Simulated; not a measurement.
# Effective band structure of SrAl2Si2 with a Al vacancy, part 2 of 3

Aim: the bands of SrAl2Si2 with a Al vacancy unfolded onto the small cell's zone, to see what the defect does to them.

DFT, LDA, plane-wave PAW, default files, scalar-relativistic.

So far. Step 2 (The host crystal): The DOS rests on a finite mesh, so a small value at the Fermi level is uncertain. At the Fermi level the DOS is 0.69 states/eV a cell.

## Step 4: Unfolding onto the small cell

The supercell folds the bands of 4 small cells together. Projecting each state on the small cell's wave vectors undoes that and gives the initial-state part of what angle-resolved photoemission maps, without matrix elements.

input.yaml reads:

```yaml
crystal:
  lattice:
    - [4.1903851104, -7.2579599144, 0.0]
    - [-4.1903851104, -7.2579599144, 0.0]
    - [-2.0951925552, 3.6289799572, -7.43921561]
  atoms:
    - { symbol: Sr, position: [0.500614378, 0.5005750146, 0.0008032188] }
    - { symbol: Sr, position: [-0.0003861739, 0.5005750146, 0.0008032188] }
    - { symbol: Sr, position: [0.5021195712, -0.0016001155, 0.0026390268] }
    - { symbol: Sr, position: [0.0016115268, -0.000333697, 0.0028893566] }
    - { symbol: Si, position: [0.1915390016, 0.3363710182, 0.7194490214] }
    - { symbol: Si, position: [0.6948087199, 0.3332300629, 0.7228475027] }
    - { symbol: Si, position: [0.1914577588, 0.8324844113, 0.7192831956] }
    - { symbol: Si, position: [0.6953410255, 0.8324844113, 0.7192831956] }
    - { symbol: Si, position: [0.3038644005, 0.166130756, 0.2754486969] }
    - { symbol: Si, position: [0.8054535404, 0.166130756, 0.2754486969] }
    - { symbol: Si, position: [0.3045904735, 0.6673481334, 0.2765290803] }
    - { symbol: Si, position: [0.8080507481, 0.6665315441, 0.2826330404] }
    - { symbol: Al, position: [0.021565018, 0.3357201023, 0.3788501384] }
    - { symbol: Al, position: [0.5193070165, 0.3332843163, 0.3718983493] }
    - { symbol: Al, position: [0.0217609705, 0.8319137332, 0.3790487823] }
    - { symbol: Al, position: [0.5253740785, 0.8319137332, 0.3790487823] }
    - { symbol: Al, position: [0.4777880133, 0.1666509129, 0.6228464318] }
    - { symbol: Al, position: [0.9784075056, 0.1666509129, 0.6228464318] }
    - { symbol: Al, position: [0.4780179752, 0.6672723133, 0.6233082636] }
kpoints:
  mp_grid: { grid: [6, 6, 6] }
scf:
  occupations: { method: fermi_dirac, width: 0.05 }
  n_extra_bands: 23
hamiltonian:
  xc: lda
  pseudopotentials: { kind: paw }
output:
  forces: true
  stress: true
  dos:
    projected:
      site_lists:
        Sr: [0, 1, 2, 3]
        Si: [4, 5, 6, 7, 8, 9, 10, 11]
        Al: [12, 13, 14, 15, 16, 17, 18]
    de: 0.05
    e_range: [-30, 12]
    method: { smearing: { sigma: 0.1, scheme: gaussian } }
  eigenstates:
    kpoints:
      - [0.0, 0.0, 0.0]
      - [0.0, -0.1, 0.0]
      - [0.0, -0.2, 0.0]
      - [0.0, -0.3, 0.0]
      - [0.0, -0.4, 0.0]
      - [0.0, -0.5, 0.0]
      # [... 36 more points ...]
      - [0.444445, -0.27777667, -0.2222225]
      - [0.333334, -0.333332, -0.166667]
    e_range: [-9.0, 4.0]
    unfold: { supercell_matrix: [[0, -2, 0], [-2, -2, 0], [0, 1, -1]] }
  write_density: true
  write_potential: true
  elf: true
  volumetric_format: npy
```

Started as:

```
$ dft run input.yaml --threads 4 --pin off --max-ram 12288MiB --backend cpu --events-out ev --progress --plain --runs-dir out
```

Numbers of over 12 decimals in the logs are rounded to 6 here.

The program printed:

```text
[...]
Crystal: 19 atoms, lattice volume = 452.507 Å³
Basis set: ecut = 420 eV, 8823 PW (Γ)
Bands: 70, of which v1, the nominal top of the filled ones, is band 47 counted from 1 (46 counted from 0)
Symmetry: 2 space group operations
[...]
k-points: 68 of 216 (time reversal used)
[...]
SCF iter   1: F=—  HF=-22240.509948 eV  |F-HF|=—  |Δ(HF+E_count)|=         —  Δρ=4.39e-3  dr2=1.56e-1  ethr=1.77e-3  ⟨swp⟩=9.7  Hψ=28968  notcnv=0  defer=449
[...]
SCF iter   8: F=-22240.470558 eV  HF=-22240.470558 eV  |F-HF|=1.37e-8  |Δ(HF+E_count)|=   1.53e-8  Δρ=1.26e-6  dr2=2.47e-8  ethr=1.08e-10  ⟨swp⟩=20.5  Hψ=44543  notcnv=0
SCF 1 converged in 8 iterations: F = -22240.470558 eV  dr2 = 2.47e-8
[...]
NSCF: frozen V_eff on 44 k-points
SCF converged after 8 iterations
Free energy (F): -22240.470558 eV
[...]
Internal energy: -22240.426719 eV  (E = F + TS)
E sigma→0 (E₀):  -22240.448639 eV
Entropy (-TS):   -0.043839 eV (-2.307 meV/atom)
Fermi energy:    6.027605 eV
[...]
--- Forces (eV/Å), atoms counted from 1 ---
  atom   1  Sr    -0.00310537    -0.01743757     0.00633759
  atom   2  Sr    -0.01665406     0.00602945     0.00633759
  atom   3  Sr     0.01637272     0.00945280     0.01629375
  atom   4  Sr     0.00450965     0.00260365     0.01029077
  atom   5  Si     0.00163041     0.00094132    -0.00024954
  atom   6  Si    -0.00414403    -0.00239256    -0.00032841
  atom   7  Si     0.00025203    -0.00489921    -0.00178017
  atom   8  Si    -0.00411682     0.00266787    -0.00178017
  atom   9  Si     0.00080056    -0.00325187    -0.00333183
  atom  10  Si    -0.00241592     0.00231924    -0.00333183
  atom  11  Si     0.00385945     0.00222825    -0.00283084
  atom  12  Si    -0.00252286    -0.00145658     0.02143190
  atom  13  Al     0.00060843     0.00035128    -0.01056083
  atom  14  Al    -0.00384433    -0.00221953     0.00308528
  atom  15  Al     0.00316083     0.00019213    -0.01442526
  atom  16  Al     0.00174680     0.00264129    -0.01442526
  atom  17  Al     0.00199888    -0.00652704    -0.00482666
  atom  18  Al    -0.00465314     0.00499460    -0.00482666
  atom  19  Al     0.00651522     0.00376157    -0.00109614
  max |Σ_I F_I| component: 1.67e-5 eV/Å
--- Stress (GPa, compression-positive) ---
       -3.021231       0.004497       0.007683
        0.004497      -3.026424       0.004436
        0.007683       0.004436      -2.798625
  P = ⅓ Tr σ = -2.9488 GPa (-29.488 kbar)
--- Band table (eV; the first three rows and the last of 68) ---
  k-point 0: bands = [... 43 lower, 5.7713, 5.8754, 6.1522, 6.4653, 6.6570, 6.7653, 6.8624, 6.8994, ... 19 higher]
  k-point 1: bands = [... 43 lower, 5.7593, 5.8006, 5.8780, 6.3188, 6.4477, 6.4578, 6.7677, 6.7773, ... 19 higher]
  k-point 2: bands = [... 43 lower, 5.4534, 5.7271, 5.7657, 6.2663, 6.2755, 6.4297, 6.5580, 6.5729, ... 19 higher]
  k-point 67: bands = [... 43 lower, 5.1964, 5.3673, 5.6218, 5.9102, 6.2705, 7.2583, 7.3413, 7.7811, ... 19 higher]
```

It took 76 s on 4 threads of Intel Xeon Platinum 8488C (Sapphire Rapids), shared host; peak memory 2.2 GiB; 5 min of CPU time.

This step gave:

```
pressure                                       : -2.949 GPa
share of occupied states in no projected shell : 0.0166 of the occupied states in the window
DOS at the Fermi level                         : 5.209 states/eV/cell
```

A(k,E), total over k along the path and E. Zero: Fermi level.

Ten even steps from '0' (0.02 eV⁻¹) to '9' (4.65 eV⁻¹), each cell a mean:
```
875533234356454576524654222422
995443221445546899534622222110
323322223433443333464232233210
332000002000023433101124322345
522100011000000143211122323310
652232110000001366532212342000
234211200000023423343111111100
333432110000122234554223444200
333223223223333332313443112222
012233544664222200222343211344
001112442222322100012122344222
001123122000221100011211111311
001110001212221000122231000022
002321001222233100100011100011
220010121232210222000001121124
000002122222100000000000233321
000000110000000000000000000000
000000000000000000000000000000
000000000000100000000000011100
012222333453222100000012211235
221000122101000122201220011220
000002110000210000122001221100
```
Columns: k along the path (Å⁻¹) from 0 to 4.15 (not evenly spaced); rows upwards: E (eV) from -8.7 to 3.7.

Peaks of A(k,E) at the labelled points: for each region the eleven nearest the zero at most, each over 6 % of that point's highest, and the highest may be left out; weight and spread sum the levels within three half widths or 0.3 eV, so near peaks share levels. Peaks of the spectral function, the first 40 of 66 rows:

| point | weight on | E (eV) | A (1/eV) | weight near the peak | rms spread of levels (eV) |
| --- | --- | --- | --- | --- | --- |
| Γ | total | -1.82 | 0.69 | 0.2 | 0.056 |
| Γ | total | -0.8 | 3.72 | 1.382 | 0.092 |
| Γ | total | -0.26 | 2.401 | 0.732 | 0.058 |
| Γ | total | 0.12 | 1.959 | 0.65 | 0.137 |
| Γ | total | 0.44 | 2.329 | 0.803 | 0.135 |
| Γ | total | 0.86 | 6.301 | 2.421 | 0.105 |
| Γ | total | 1.44 | 4.048 | 1.348 | 0.058 |
| Γ | total | 2.62 | 7.716 | 2.71 | 0.104 |
| Γ | total | 3.12 | 4.433 | 2.117 | 0.182 |
| Γ | total | 3.34 | 4.744 | 3.371 | 0.189 |
| Γ | total | 3.46 | 4.688 | 2.498 | 0.116 |
| M | total | -1.96 | 3.178 | 2.205 | 0.184 |
| M | total | -1.8 | 3.977 | 2.093 | 0.177 |
| M | total | -1.52 | 2.957 | 1.329 | 0.137 |
| M | total | -0.94 | 2.351 | 0.807 | 0.111 |
| M | total | -0.7 | 1.424 | 0.812 | 0.113 |
| M | total | -0.26 | 1.206 | 0.319 | 0.052 |
| M | total | 0.12 | 2.247 | 0.612 | 0.101 |
| M | total | 0.44 | 1.481 | 0.341 | 0.067 |
| M | total | 1.02 | 0.331 | 0.111 | 0.117 |
| M | total | 1.54 | 0.35 | 0.083 | 0.057 |
| M | total | 2.14 | 2.718 | 0.851 | 0.061 |
| K | total | -4.08 | 1.734 | 0.397 | 0.016 |
| K | total | -3.6 | 2.3 | 0.657 | 0.077 |
| K | total | -2.52 | 0.605 | 0.13 | 0.032 |
| K | total | -2.04 | 1.887 | 0.995 | 0.127 |
| K | total | -1.8 | 2.966 | 2.44 | 0.201 |
| K | total | -1.52 | 5.966 | 2.442 | 0.171 |
| K | total | -1.26 | 2.227 | 1.886 | 0.122 |
| K | total | -0.2 | 0.396 | 0.121 | 0.125 |
| K | total | 2.12 | 3.247 | 1.039 | 0.087 |
| K | total | 3.02 | 4.674 | 1.388 | 0.049 |
| K | total | 3.34 | 1.805 | 0.9 | 0.2 |
| A | total | -1.9 | 4.061 | 1.151 | 0.062 |
| A | total | -1.26 | 0.555 | 0.079 | 0 |
| A | total | -0.82 | 2.01 | 0.897 | 0.11 |
| A | total | -0.62 | 2.537 | 1.135 | 0.18 |
| A | total | -0.3 | 5.215 | 1.41 | 0.031 |
| A | total | 0.2 | 2.711 | 1.756 | 0.112 |
| A | total | 0.34 | 4.041 | 1.756 | 0.112 |

The DOS has structure finer than the step of the table below, so its rows give means over 1 eV, whole bins alone (the curve runs from -19.0 to 3.52 eV). Peaks (eV: height): total -17.1: 96.0, -7.2: 16.7, -1.0: 15.9; Si 3p -1.9: 8.08, -1.0: 11.2; Al 3p -7.2: 5.28, -2.3: 4.54, -2.0: 4.33, 3.0: 4.17; Si 3s -7.7: 4.43, -7.1: 10.5, -3.9: 1.29; Al 3s -9.5: 1.33, -5.0: 2.72, -4.7: 2.00, 1.9: 1.75.

* holds the states left over by the projection beside any projected weight of its own. The DOS by E, zero at the Fermi level; means over each step; 7 of 9 lines; values in states/eV/cell:

| E (eV) | total | Si 3p | Al 3p | Si 3s | Al 3s | Sr 4d* | Sr 5s |
| --- | --- | --- | --- | --- | --- | --- | --- |
| -18 | 4.6e-4 | 0 | 0 | 0 | 0 | 0 | 0 |
| -17 | 24.0 | 0.306 | 0.136 | 0.0617 | 0.0138 | 0 | 0.0328 |
| -16 | 0 | 0 | 0 | 0 | 0 | 0 | 0 |
| -15 | 0 | 0 | 0 | 0 | 0 | 0 | 0 |
| -14 | 0 | 0 | 0 | 0 | 0 | 0 | 0 |
| -13 | 0 | 0 | 0 | 0 | 0 | 0 | 0 |
| -12 | 0 | 0 | 0 | 0 | 0 | 0 | 0 |
| -11 | 0 | 0 | 0 | 0 | 0 | 0 | 0 |
| -10 | 1.01 | 0.0810 | 0.0905 | 0.388 | 0.355 | 0.00327 | 0.0897 |
| -9 | 3.16 | 0.293 | 0.599 | 1.23 | 0.879 | 0.0122 | 0.125 |
| -8 | 5.66 | 0.325 | 1.46 | 2.71 | 0.880 | 0.0228 | 0.210 |
| -7 | 6.17 | 0.0894 | 1.91 | 3.78 | 0.163 | 0.0356 | 0.131 |
| -6 | 0.0123 | 0.00560 | 0.00155 | 4.8e-4 | 0.00431 | 1.1e-4 | 2.3e-4 |
| -5 | 4.94 | 2.19 | 0.579 | 0.348 | 1.66 | 0.0461 | 0.0755 |
| -4 | 6.68 | 2.98 | 0.984 | 1.12 | 1.16 | 0.0813 | 0.310 |
| -3 | 6.32 | 3.04 | 1.88 | 0.572 | 0.493 | 0.0924 | 0.201 |
| -2 | 11.6 | 6.56 | 3.67 | 0.423 | 0.276 | 0.277 | 0.281 |
| -1 | 12.0 | 8.38 | 2.14 | 0.293 | 0.185 | 0.593 | 0.348 |
| 0 | 6.37 | 4.73 | 0.664 | 0.125 | 0.172 | 0.553 | 0.0970 |
| 1 | 4.90 | 1.00 | 1.28 | 0.290 | 0.786 | 1.36 | 0.174 |
| 2 | 11.2 | 1.92 | 2.79 | 0.705 | 1.52 | 3.66 | 0.553 |
| 3 | 15.0 | 2.55 | 3.63 | 0.817 | 1.34 | 6.05 | 0.580 |

Sums over each group's atoms; a table of it gives point samples, which can step over narrow peaks. The DOS of the group by E, zero at the Fermi level; values in states/eV:

| E (eV) | Si: Si 3p | Al: Al 3p | Si: Si 3s | Al: Al 3s | Sr: Sr 5s | Sr: Sr 5p | Sr: Sr 4p |
| --- | --- | --- | --- | --- | --- | --- | --- |
| -18 | 0 | 0 | 0 | 0 | 0 | 0 | 0 |
| -17 | 0.597 | 0.253 | 0.111 | 0.0250 | 0.0629 | 0 | 33.5 |
| -16 | 0 | 0 | 0 | 0 | 0 | 0 | 0 |
| -15 | 0 | 0 | 0 | 0 | 0 | 0 | 0 |
| -14 | 0 | 0 | 0 | 0 | 0 | 0 | 0 |
| -13 | 0 | 0 | 0 | 0 | 0 | 0 | 0 |
| -12 | 0 | 0 | 0 | 0 | 0 | 0 | 0 |
| -11 | 0 | 0 | 0 | 0 | 0 | 0 | 0 |
| -10 | 0.0168 | 0.0128 | 0.0966 | 0.0902 | 0.0372 | 6.7e-4 | 0 |
| -9 | 0.278 | 0.580 | 1.13 | 0.812 | 0.113 | 0.0223 | 0 |
| -8 | 0.228 | 1.13 | 2.12 | 0.682 | 0.227 | 0.0372 | 0 |
| -7 | 0.0946 | 2.70 | 5.39 | 0.139 | 0.136 | 0.0816 | 0 |
| -6 | 0 | 0 | 0 | 0 | 0 | 0 | 0 |
| -5 | 2.89 | 0.747 | 0.343 | 2.30 | 0.0876 | 0.0539 | 0 |
| -4 | 3.18 | 0.955 | 1.25 | 1.25 | 0.357 | 0.0468 | 0 |
| -3 | 3.19 | 2.05 | 0.465 | 0.590 | 0.177 | 0.0421 | 0 |
| -2 | 7.35 | 4.01 | 0.506 | 0.335 | 0.307 | 0.0898 | 0 |
| -1 | 10.2 | 2.62 | 0.333 | 0.185 | 0.405 | 0.0743 | 0 |
| 0 | 4.30 | 0.414 | 0.0998 | 0.125 | 0.108 | 0.0249 | 0 |
| 1 | 0.798 | 1.34 | 0.304 | 0.775 | 0.140 | 0.00831 | 0 |
| 2 | 2.22 | 3.08 | 0.803 | 1.68 | 0.527 | 0.0367 | 0 |
| 3 | 2.69 | 3.92 | 0.841 | 1.37 | 0.661 | 0.0170 | 0 |

Simulated valence spectra by photon energy, shown to 13 eV, since a deeper line would dwarf them at some energies; the 100 % can be that line's tail at the edge; this run's widths, added to any smearing of the DOS itself: Gaussian 0.1 eV, Lorentzian 0.2 eV plus 0.08 an eV of depth. The intensity by binding energy, zero at the Fermi level; values in % of the maximum within 13 eV:

| binding energy (eV) | 21.2 eV | 40.8 eV | 100 eV | 1486.7 eV | 8047.8 eV |
| --- | --- | --- | --- | --- | --- |
| -1 | 2.86 | 4.21 | 3.13 | 3.15 | 2.34 |
| 0 | 35.3 | 29.9 | 28.3 | 14.7 | 7.28 |
| 1 | 98.8 | 99.4 | 99.4 | 46.2 | 23.7 |
| 2 | 63.6 | 87.4 | 85.7 | 43.9 | 27.0 |
| 3 | 35.6 | 57.3 | 51.8 | 38.5 | 30.3 |
| 4 | 38.4 | 63.3 | 52.6 | 55.3 | 49.6 |
| 5 | 30.4 | 50.2 | 39.9 | 44.3 | 38.4 |
| 6 | 8.95 | 19.6 | 13.1 | 21.0 | 19.7 |
| 7 | 29.9 | 71.5 | 48.3 | 84.9 | 84.6 |
| 8 | 27.4 | 63.6 | 42.2 | 74.7 | 74.3 |
| 9 | 18.0 | 41.7 | 26.0 | 48.8 | 47.8 |
| 10 | 7.99 | 22.2 | 11.4 | 26.8 | 25.7 |
| 11 | 2.36 | 13.3 | 3.82 | 16.4 | 14.5 |
| 12 | - | 14.7 | 2.41 | 18.3 | 15.7 |

Maxima picked by a test of local sharpness, so broad peaks and shoulders can be missing; peaks within 0.45 eV of a curve's cut are left out. Valence peaks, by row:

| photon energy (eV) | binding energy (eV) | height (% of the maximum within 13 eV) | main shell | its share (%) |
| --- | --- | --- | --- | --- |
| 21.2 | 7.25 | 35.41 | Si 3s | 72.18 |
| 21.2 | 3.9 | 38.58 | Si 3p | 35.65 |
| 21.2 | 1.85 | 65.76 | Si 3p | 47.94 |
| 21.2 | 0.95 | 100 | Sr 4d* | 50.46 |
| 40.8 | 17.1 | 520.7 | Sr 4p | 99.56 |
| 40.8 | 7.25 | 84.13 | Si 3s | 73.08 |
| 40.8 | 3.9 | 63.63 | Si 3p | 33.28 |
| 40.8 | 1.95 | 88.26 | Si 3p | 54.52 |
| 40.8 | 1 | 100 | Si 3p | 64.81 |
| 100 | 17.1 | 29.64 | Sr 4p | 92.76 |
| 100 | 7.25 | 56.98 | Si 3s | 72.57 |
| 100 | 3.75 | 53.3 | Si 3p | 50.15 |
| 100 | 1.9 | 86.9 | Si 3p | 69.4 |
| 100 | 1 | 100 | Si 3p | 80.52 |
| 1487 | 17.1 | 663.1 | Sr 4p | 99.75 |
| 1487 | 7.25 | 100 | Si 3s | 85.17 |
| 1487 | 4 | 55.34 | Si 3s | 44.54 |
| 1487 | 1.95 | 44.09 | Si 3p | 38.83 |
| 1487 | 1 | 46.45 | Si 3p | 49.64 |
| 8048 | 17.1 | 551.2 | Sr 4p | 99.73 |
| 8048 | 7.25 | 100 | Si 3s | 87.06 |
| 8048 | 4 | 49.65 | Si 3s | 50.75 |
| 8048 | 2.05 | 27.05 | Si 3s | 44.28 |
| 8048 | 1.15 | 24.38 | Si 3s | 36.33 |

Shapes are the site's partial DOS without matrix elements, which overweights lines from ligand s bands. Table of intensity by emission energy less the core level's binding energy, zero at the Fermi level; read off at these points; 7 of 10 lines; values in % of the unpolarised maximum:

| emission energy less the core level's binding energy (eV) | Si K-beta | Si K-beta, E along x | Si K-beta, E along y | Si K-beta, E along z | Si L2,3 | Al K-beta | Al K-beta, E along x |
| --- | --- | --- | --- | --- | --- | --- | --- |
| -18 | 0.923 | 0.804 | 0.805 | 1.16 | 0.502 | 1.15 | 0.905 |
| -17 | 1.60 | 1.42 | 1.42 | 1.96 | 0.944 | 1.94 | 1.49 |
| -16 | 0.839 | 0.768 | 0.769 | 0.979 | 0.546 | 1.13 | 0.960 |
| -15 | 0.520 | 0.487 | 0.487 | 0.585 | 0.523 | 0.879 | 0.821 |
| -14 | 0.468 | 0.445 | 0.445 | 0.512 | 0.656 | 0.956 | 0.940 |
| -13 | 0.515 | 0.492 | 0.492 | 0.558 | 0.930 | 1.23 | 1.24 |
| -12 | 0.648 | 0.614 | 0.614 | 0.713 | 1.50 | 1.78 | 1.84 |
| -11 | 0.960 | 0.876 | 0.876 | 1.13 | 3.02 | 3.10 | 3.28 |
| -10 | 2.03 | 1.67 | 1.67 | 2.74 | 11.5 | 7.71 | 8.43 |
| -9 | 3.82 | 3.45 | 3.45 | 4.56 | 29.9 | 20.0 | 22.8 |
| -8 | 4.44 | 4.61 | 4.61 | 4.10 | 58.3 | 38.4 | 37.7 |
| -7 | 4.03 | 4.44 | 4.44 | 3.20 | 83.4 | 44.8 | 43.1 |
| -6 | 6.88 | 7.89 | 7.90 | 4.83 | 9.75 | 13.6 | 13.4 |
| -5 | 25.5 | 30.6 | 30.6 | 15.3 | 11.5 | 21.4 | 21.8 |
| -4 | 36.6 | 35.4 | 35.4 | 38.8 | 26.9 | 33.5 | 31.9 |
| -3 | 44.8 | 45.0 | 45.0 | 44.3 | 14.1 | 60.6 | 62.2 |
| -2 | 78.6 | 76.9 | 76.8 | 81.9 | 12.5 | 99.5 | 90.4 |
| -1 | 99.7 | 85.8 | 85.9 | 127 | 8.87 | 69.2 | 71.2 |
| 0 | 38.7 | 33.6 | 33.6 | 44.0 | 1.79 | 17.8 | 18.1 |
| 1 | 6.14 | 5.52 | 5.52 | 7.07 | 0.445 | 4.09 | 4.07 |

Valence density in the bc plane at fractional x = 0.979, through the centre, with atoms of Sr and Al within 0.45 Å of it. It is the smooth field of the valence electrons, not physical close to the nuclei.

Values in e/Å³, 12 rows by 16 columns, each cell a mean:
```
2.2 1.2 0.2 0.1 0.1 0.1 0.7 2.2 2.2 1.3 0.2 0.1 0.1 0.1 0.7 2.2
0.4 0.2 0.1 0.1 0.1 0.1 0.2 0.5 0.4 0.2 0.1 0.1 0.1 0.1 0.2 0.5
0.1 0.1 0.1 0.1 0.1 0.1 0.1 0.1 0.1 0.1 0.0 0.0 0.0 0.1 0.1 0.1
0.1 0.2 0.1 0.1 0.2 0.2 0.1 0.1 0.1 0.0 0.0 0.0 0.0 0.1 0.1 0.1
0.2 0.2 0.1 0.1 0.2 0.2 0.1 0.1 0.1 0.0 0.0 0.0 0.0 0.1 0.1 0.2
0.2 0.2 0.2 0.2 0.2 0.2 0.2 0.1 0.1 0.1 0.0 0.1 0.1 0.1 0.2 0.2
0.2 0.2 0.2 0.2 0.2 0.2 0.2 0.2 0.2 0.1 0.1 0.2 0.2 0.2 0.2 0.2
0.3 0.2 0.2 0.3 0.2 0.1 0.1 0.3 0.3 0.2 0.2 0.3 0.2 0.1 0.1 0.2
0.2 0.2 0.2 0.2 0.2 0.1 0.2 0.2 0.2 0.2 0.2 0.2 0.2 0.1 0.2 0.2
0.1 0.1 0.1 0.1 0.1 0.1 0.1 0.1 0.1 0.1 0.1 0.1 0.1 0.1 0.1 0.1
0.7 0.5 0.2 0.1 0.1 0.1 0.1 0.3 0.7 0.5 0.2 0.1 0.1 0.1 0.1 0.3
2.3 1.9 0.4 0.1 0.0 0.1 0.5 1.9 2.3 1.9 0.4 0.1 0.0 0.1 0.5 1.9
```
Columns run along b (8.4 Å), rows up along c (8.5 Å). Atoms in or near the plane, at fractional coordinates: Sr at (0.50, 0.00), Sr at (0.00, 0.00), Al at (0.34, 0.38), Al at (0.83, 0.38), Al at (0.17, 0.62).

Electrostatic potential energy in the bc plane at fractional x = 0.979, through the centre, with atoms of Sr and Al within 0.45 Å of it. With pseudopotentials it is smooth inside the atoms' cores, unlike the true potential.

Values in eV, 12 rows by 16 columns, each cell a mean:
```
-60 -27   2   8   8   5 -12 -56 -61 -28   2   8   8   5 -12 -55
 -4   3   7   9   8   6   2  -6  -4   3   8   9   9   7   2  -5
  8   8   6   5   6   8   8   7   8   9  10  10  10   9   8   7
  7   0  -8  -9  -4   6   8   8   9  10  11  11  11  10   9   8
  4 -10  -2  -6  -6   6   8   8  10  11  11  11  10   9   8   8
  5  -4  -8  -4   4   6   6   8  10  10  10  10   9   7   6   7
  6   6   5   6   2  -7  -8   0   7   8   8   8   2  -7  -8   0
  5   4   5   4  -9  -6  -9  -4   5   4   5   3  -9  -5  -9  -4
  7   6   7   5  -4  -9  -5   4   6   6   6   5  -5  -9  -4   5
  7   6   7   8   7   6   7   7   7   6   7   8   7   6   7   8
-12  -7   3   7   9   8   6  -1 -11  -6   3   7   9   8   5  -2
-66 -47  -3   6   8   6  -6 -48 -66 -47  -3   6   8   6  -6 -49
```
Columns run along b (8.4 Å; values clipped at the 3rd and 97th percentile), rows up along c (8.5 Å). Atoms in or near the plane, at fractional coordinates: Sr at (0.50, 0.00), Sr at (0.00, 0.00), Al at (0.34, 0.38), Al at (0.83, 0.38), Al at (0.17, 0.62).

ELF in the bc plane at fractional x = 0.979, through the centre, with atoms of Sr and Al within 0.45 Å of it. It is the smooth field of the valence electrons, not physical close to the nuclei.

Ten even steps from '0' (0.04) to '9' (0.87), each cell a mean:
```
38930000288359710100696
99510210279998301210499
74102320037762013310157
10024431001100024420001
01245542100000123311000
33456654333321112112233
56532356555531100113455
77300057666531000024566
76111067666521000024666
65100366666420000135666
56544555666421101245665
56777655666543334456665
67777664236776567763246
87777861017998789940037
87778960018998899920049
87788950049987789820179
77677753367776677632477
54455544444444445444455
11112233321111112333221
22100122100122000121000
88620011004788400110026
89950000048989820000179
26950000179338820000497
```
Columns run along b (8.4 Å), rows up along c (8.5 Å). Atoms in or near the plane, at fractional coordinates: Sr at (0.50, 0.00), Sr at (0.00, 0.00), Al at (0.34, 0.38), Al at (0.83, 0.38), Al at (0.17, 0.62).

Recipe: projected DOS times atomic cross section and asymmetry factor (linear light, 0° from the polarisation), occupied states only, Fermi edge at 300 K, a Lorentzian width of 0.2 eV growing by 0.08 eV per eV of binding energy, and a resolution of 0.1 eV. Curves are cut 10 eV under the photon energy, above any shell that the free atom's threshold puts out of reach, or at the lower edge of the window: 11.2 eV at 21.2 eV, 19 eV at 40.8 eV, 19 eV at 100 eV, 19 eV at 1486.7 eV and 19 eV at 8047.8 eV. A star in tables and legends marks shells that hold the states left over by the projection (1.7 % of the filled ones), a stand-in for orbitals that the files don't project on. Matrix elements of the solid and inelastic losses aren't modelled, nor non-dipole terms, which matter above 3 keV.

Share of each shell in the spectrum's area (%), by photon energy:

| shell | 21.2 eV | 40.8 eV | 100 eV | 1486.7 eV | 8047.8 eV |
| --- | --- | --- | --- | --- | --- |
| Al 3s | 13.3 | 4.5 | 8.7 | 4.6 | 5.2 |
| Al 3p | 3.4 | 4.5 | 12.7 | 0.8 | 0.1 |
| Si 3s | 20.0 | 10.3 | 22.4 | 12.7 | 15.5 |
| Si 3p | 32.7 | 10.9 | 43.7 | 3.4 | 0.6 |
| Sr 5s | 0.8 | 0.3 | 0.6 | 0.6 | 2.0 |
| Sr 4p | 0.0 | 68.2 | 11.7 | 77.3 | 76.5 |
| Sr 4d* | 29.2 | 1.2 | 0.2 | 0.5 | 0.1 |

(Part 2 of 3 ends here.)

[Logs are printed without paths, hosts, clocks, repeated set-up lines and the standing remarks that a program may print on its own settings, such as how far it seeks lower states.]

[Hosts, paths, dates, database ids (printed as entryN), source tags and the programs' standing remarks are cut or masked in the printed files.]

[Maps of the electrostatic potential energy from the program leave out the sawtooth potential of an applied field or a dipole correction, so their vacuum need not be flat; work functions include it.]
